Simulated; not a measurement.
# Charge state 0 of V_O-Pb_Li in Li2O (Fm-3m), part 2 of 2

Aim: the structure, spin and electronic states of V_O-Pb_Li in Li2O (Fm-3m) with charge 0. The model is a cell of 81 host atoms with 1 site emptied and Pb put on another atom's site.

Plane-wave PAW DFT, PBEsol; relaxation and single points of a defect supercell.

So far: Starting point; Relaxing the atoms, PBEsol.

## Step 2: Relaxing the atoms, PBEsol (continued)

Level of this step: plane-wave PAW DFT, PBEsol; relaxation of all atoms of a defect supercell; PAW set soft_1.

The steps of the relaxation:

| step | energy less that of the first step (eV) | largest force component (eV/Å) |
| --- | --- | --- |
| 1 | 0.0000 | 4.8057 |
| 2 | -4.4811 | 1.7920 |
| 3 | -5.9250 | 0.5449 |
| 4 | -6.2772 | 0.3335 |
| 5 | -6.2380 | 0.7578 |
| 6 | -6.3313 | 0.0622 |
| 7 | -6.3344 | 0.0480 |
| 8 | -6.3239 | 0.1650 |
| 9 | -6.3358 | 0.0124 |

Relaxation steps 5, 8 were tried and not accepted.

The atoms that moved most (Å, from the sites as typed, ahead of the random displacement, the mean shift of all atoms taken out):

| atom | dx | dy | dz | length |
| --- | --- | --- | --- | --- |
| Li44 | 0.440 | -0.260 | -0.257 | 0.573 |
| Li62 | -0.257 | 0.425 | -0.257 | 0.559 |
| Pb31 | 0.372 | 0.357 | 0.123 | 0.530 |
| Li68 | -0.223 | -0.224 | 0.244 | 0.399 |
| O45 | 0.290 | -0.200 | -0.083 | 0.362 |
| O63 | -0.208 | 0.280 | -0.087 | 0.359 |
| O69 | -0.198 | -0.192 | 0.220 | 0.353 |
| Li16 | 0.169 | 0.037 | 0.019 | 0.174 |

The largest force component ends at 0.0124 eV/Å, within the tolerance of 0.02 eV/Å. The energy fell by 6.34 eV, counted from the randomly displaced start.

Neighbours of the ideal centre at the end:

```
atom  distance (Å)
Pb31         0.536
Li68         2.263
Li62         2.441
Li44         2.455
Li40         2.536
Li58         2.537
Li34         2.557
 O45         2.766
 O63         2.772
 O69         2.819
```

## Step 3: Single point

Defect states can disperse in a cell of this size, so the energy is taken again at a 2×2×2 shifted mesh, on the relaxed structure. This run also reports how far each state near the gap is spread, and the spin density at the nuclei.

The sampling is now a 2×2×2 shifted mesh.

The input, q0_M1.point/input.yaml:

```yaml
crystal:
  checkpoint: "../q0_M1.relax.run"
  host: checkpoint
basis:
  ecutwfc: 420
  xc_grid: 2
hamiltonian:
  xc: pbesol
  pseudopotentials: { kind: paw, paw: { folder: soft_1 }, xc_functional: pbe }
kpoints:
  mp_grid: { grid: [2, 2, 2], shift: [0.5, 0.5, 0.5] }
magnetization:
  spin_polarized: true
  initial_magnetization: 1
  spin_locking: { lock_magnetization: hard }
scf:
  occupations: { method: fermi_dirac, width: 0.01 }
  max_iter: 60
output:
  forces: true
  eigenvalues: true
  charged_corrections:
    epsilon: 2.94
    static_epsilon: 7.44
    defect_position: [0.625, 0.291667, 0.625]
  eigenstates: { localisation: true }
  populations: true
  efg: {}
checkpoint:
  read: "../q0_M1.relax.run"
  write: "../q0_M1.point.run"
  compress: false
  write_wavefunctions: false
  write_every: 100000
```

The run is started by

```sh
$ dft run input.yaml --threads 4 --pin off --max-ram 7536MiB --backend cpu --events-out ev --progress --plain --runs-dir out
```

Numbers of over 12 decimals in the logs are rounded to 6 here.

The program printed:

```text
[...]
crystal.checkpoint: the structure is that of <dir>, a `relax` run, at its step 9: its result, under pbesol at a charge of 0 e; 80 atoms read, 0 with a starting moment; crystal.structure_sha256 for this input is
Pb: output.efg is read without spin–orbit coupling, which moves field gradients at and beside such atoms by some per cent and up to a factor of two; PAW files take it under magnetization.noncollinear and magnetization.spin_orbit
[...]
Crystal: 80 atoms, lattice volume = 647.690 Å³
Basis set: ecut = 420 eV, 12627 PW (Γ), exchange–correlation on 144×144×144 points (8 copies of the dense FFT grid, shifted against one another)
Bands: 245, of which v1, the nominal top of the filled ones, is band 165 counted from 1 (164 counted from 0)
Symmetry: 1 space group operations
[...]
k-points: 4 of 8 (time reversal used)
[...]
Stability of the state it starts from, as read at its close in the collinear treatment: not read negative (Ritz values of 1 − χ₀K, real part plus size of imaginary part, from 0.97 to 1.1, by its mixing steps under no symmetry); [...]
Starting moments: Σ|m| = 1 μB on 80 of 80 sites; this step starts from the density that it was given
[...]
iter 1 solved again at ethr=1.30e-6 eV; its pass at ethr=3.10e-3 eV (dr2=4.29e-3 eV) is discarded
[...]
SCF iter  10: F=-37170.764540 eV  HF=-37170.764540 eV  |F-HF|=4.37e-11  |Δ(HF+E_count)|=  6.55e-10  Δρ=1.56e-7 (↑1.25e-7 ↓1.56e-7)  dr2=3.00e-10  dr2_m=5.07e-11  M=1.000 μB ∫|m|=1.066 μB  ethr=1.30e-12  ⟨swp⟩=2.2  Hψ=3477  notcnv=0
SCF 1 converged in 10 iterations: F = -37170.764540 eV  dr2 = 3.00e-10
[...]
SCF converged after 10 iterations
[...]
Magnetization: 1.0000 μB (165.0000 up, 164.0000 down)
Absolute magnetization: 1.0683 μB (∫|ρ↑−ρ↓|, with the PAW one-centre terms)
[...]
Per-site moments (μB) at R_I (Å): [(0.00070296, 0.794537), (0.000252261, 0.798389), (0.000334635, 0.775532), [... 77 left out ...]
Free energy (F): -37170.764540 eV
[...]
Internal energy: -37170.764540 eV  (E = F + TS)
E sigma→0 (E₀):  -37170.764540 eV
Fermi energy:    6.815376 (↑ 6.842753, ↓ 6.811312) eV
[...]
--- Forces (eV/Å), atoms counted from 1 ---
  atom   1  Li     0.00907652    -0.01105644     0.00775523
  atom   2  Li    -0.01303121    -0.00126861    -0.01363150
  [... 28 atoms left out ...]
  atom  31  Pb    -0.02330569    -0.00428316     0.04349750
  [... 2 atoms left out ...]
  atom  34  Li    -0.00712059    -0.00991678     0.01475733
  [... 5 atoms left out ...]
  atom  40  Li    -0.01687171     0.01374812    -0.02029518
  [... 3 atoms left out ...]
  atom  44  Li    -0.01838435     0.01036926     0.00979132
  atom  45  O      0.00994264     0.00127333    -0.04994493
  [... 12 atoms left out ...]
  atom  58  Li     0.01121013    -0.01939322    -0.02094897
  [... 3 atoms left out ...]
  atom  62  Li     0.00720869    -0.01566496     0.01276311
  atom  63  O      0.01050379     0.01512002    -0.06048757
  [... 4 atoms left out ...]
  atom  68  Li    -0.00628056    -0.00115699     0.00442435
  atom  69  O      0.00851990    -0.00411064     0.00133023
  [... 11 atoms left out ...]
  max |Σ_I F_I| component: 7.85e-6 eV/Å
--- PAW observables at the nuclei: V_zz in 10²¹ V/m², potentials from the cell's mean, atoms counted from 1 ---
  [... 60 lines on atoms farther from the defect left out ...]
  atom  31  Pb V_zz =  +108.124587   η = 0.5289   by run symmetry: allowed
            electrostatic potential = -17487.544304 V   contact ρ = 20222658.661115 e/Å³   contact ρ_s (e/Å³): all electrons -6.106167, valence -5.861545
  [... 4 lines on atoms farther from the defect left out ...]
  atom  34  Li V_zz =    +0.124477   η = 0.1129   by run symmetry: allowed
[...]
atom  40  Li V_zz =    +0.139161   η = 0.3427   by run symmetry: allowed
[...]
atom  44  Li V_zz =    +0.414569   η = 0.6114   by run symmetry: allowed
[...]
atom  45  O  V_zz =    +2.040526   η = 0.5597   by run symmetry: allowed
[...]
atom  58  Li V_zz =    +0.146034   η = 0.3298   by run symmetry: allowed
[...]
atom  62  Li V_zz =    +0.407203   η = 0.6024   by run symmetry: allowed
[...]
atom  63  O  V_zz =    +1.864495   η = 0.7107   by run symmetry: allowed
[...]
atom  68  Li V_zz =    +0.261493   η = 0.2260   by run symmetry: allowed
[...]
atom  69  O  V_zz =    -2.188867   η = 0.2418   by run symmetry: allowed
[...]
--- Band table (eV; the first three rows and the last of 8) ---
[...]
[... further k-points left out ...]
--- Löwdin populations: 80 sites ---
  site symbol       q [e]    m [muB]
     0     Li      2.2817     0.0004
     1     Li      2.2810     0.0003
  [... 28 atoms left out ...]
    30     Pb     14.6115     0.6032
  [... 2 atoms left out ...]
    33     Li      2.3285     0.0202
  [... 5 atoms left out ...]
    39     Li      2.3245     0.0087
  [... 3 atoms left out ...]
    43     Li      2.2728     0.0030
    44      O      7.1685     0.0318
  [... 12 atoms left out ...]
    57     Li      2.3229     0.0074
  [... 3 atoms left out ...]
    61     Li      2.2737     0.0038
    62      O      7.1751     0.0339
  [... 4 atoms left out ...]
    67     Li      2.2931     0.0229
    68      O      7.2370     0.0981
  [... 11 atoms left out ...]
  spilling = 0.013265 (of n_electrons = 329.000000)
```

Wall time 2.1 min (4 threads of Arm Neoverse V2, shared host); peak memory 3.5 GiB.

In the SCF lines HF is the Harris–Foulkes energy and dr2 the Hartree energy of the density residual, in eV; the loop may stop once dr2 is under the threshold and the program's other checks hold. Hψ counts applications of the Hamiltonian.

Under PBEsol at a 2×2×2 shifted mesh the largest force component on this structure is 0.06 eV/Å.

From eigenstates.tsv, first k-point; energies on the run's zero. The participation number counts the atoms that a state is spread over, of 80; bands count from 0.

```csv
spin,band,energy (eV),occupation,participation,largest share on,share
down,158,3.094,1.00,27.7,O33,0.09
down,159,3.123,1.00,16.8,O27,0.17
down,160,3.238,1.00,16.8,O69,0.17
down,161,3.313,1.00,16.1,O69,0.14
down,162,3.365,1.00,9.4,O69,0.26
down,163,6.440,1.00,12.4,Pb31,0.21
down,164,7.193,0.00,9.4,Pb31,0.28
down,165,7.456,0.00,10.6,Pb31,0.25
down,166,8.769,0.00,53.9,Li71,0.06
down,167,9.014,0.00,68.5,Li68,0.03
down,168,9.018,0.00,70.8,Li62,0.03
up,159,3.097,1.00,17.4,O27,0.17
up,160,3.158,1.00,14.8,O69,0.21
up,161,3.291,1.00,17.5,O27,0.12
up,162,3.300,1.00,15.0,O69,0.14
up,163,6.310,1.00,12.1,Pb31,0.21
up,164,6.563,1.00,9.2,Pb31,0.28
up,165,7.252,0.00,10.6,Pb31,0.25
up,166,8.742,0.00,50.8,Li71,0.06
up,167,8.982,0.00,67.1,Li68,0.03
up,168,9.000,0.00,70.3,Li44,0.03
up,169,9.109,0.00,60.9,Li71,0.05
```

Under PBEsol at the first k-point of a 2×2×2 shifted mesh, the highest filled state is spin up, spread over 9 of 80 atoms, and the lowest empty one, 0.63 eV above it, is spin down, spread over 9 of 80 atoms.

Löwdin populations of the atoms near the centre, and their excess over far atoms of the same element, which can also hold differences between inequivalent host sites (the log counts sites from 0):

```csv
atom,distance from the centre (Å),electrons,excess
Pb31,0.54,14.611,-
Li68,2.26,2.293,0.012
Li62,2.44,2.274,-0.008
Li44,2.46,2.273,-0.009
Li40,2.54,2.324,0.043
Li58,2.54,2.323,0.041
Li34,2.56,2.328,0.047
O45,2.77,7.168,-0.107
```

The largest moments in the atoms' spheres: Pb31 0.10, O69 0.08, O63 0.03, O45 0.03, O57 0.02, O39 0.02 μB.

Contact couplings A = (2/3) μ0 ge μB gN μN ρs / (2S h), for each element's most abundant magnetic isotope:

```
atom  isotope  distance from the centre (Å)  contact spin density (e/Å³)  A (MHz)
Pb31    207Pb                          0.54                        -6.11   -858.1
 O69      17O                          2.82                        0.692    -62.2
Li68      7Li                          2.26                        0.109     28.0
Li34      7Li                          2.56                       0.0769     19.8
 O57      17O                          3.48                        0.214    -19.2
 O39      17O                          3.48                        0.207    -18.6
 O63      17O                          2.77                        0.159    -14.3
 O45      17O                          2.77                        0.135    -12.1
 O30      17O                          4.11                        0.115    -10.3
 O77      17O                          3.42                       0.0964     -8.7
```

## Step 4: Outcome

```
charge                                                                 : 0
total moment                                                           : 1.00 μB, locked in the input
energy gained in the first finished relaxation of this state as set up : 6.34 eV, from the randomly displaced start
largest displacement from the ideal sites                              : 0.57 Å
atoms nearest to the centre                                            : Pb 0.54, Li 2.26, Li 2.44, Li 2.46, Li 2.54, Li 2.54, Li 2.56 Å
highest filled state at the first k-point                              : spin up, spread over 9 of 80 atoms
lowest empty state at the first k-point                                : 0.63 eV above it, spin down, spread over 9 of 80 atoms
largest contact hyperfine coupling                                     : -858 MHz (207Pb, Pb31)
```

At charge 0 the cell relaxes by 6.34 eV from its start (a figure that depends in part on that start) in its first finished relaxation; after the last one (PBEsol) atoms stand up to 0.57 Å from the ideal sites; at the first k-point the highest filled state is spread over 9 of 80 atoms and the lowest empty one lies 0.63 eV above it. The energy fell by 6.336 eV from the randomly displaced start; against the sites as typed, Li44 ends farthest off, by 0.57 Å, once the mean shift is taken out. What this leaves open: PBEsol makes the gap too small and tends to spread out bound carriers; spin–orbit coupling, which can matter with heavy atoms, is left out.

[Logs are printed without paths, hosts, clocks, repeated set-up lines and the standing remarks that a program may print on its own settings, such as how far it seeks lower states.]

[Hosts, paths, dates, database ids (printed as entryN), source tags and the programs' standing remarks are cut or masked in the printed files.]

[A defect's name tells the site on which it was built; relaxed atoms can leave that site.]

[For some hosts the program warned that the k-mesh of the response run may be too coarse for force constants and the static dielectric constant; such warnings are not shown here.]
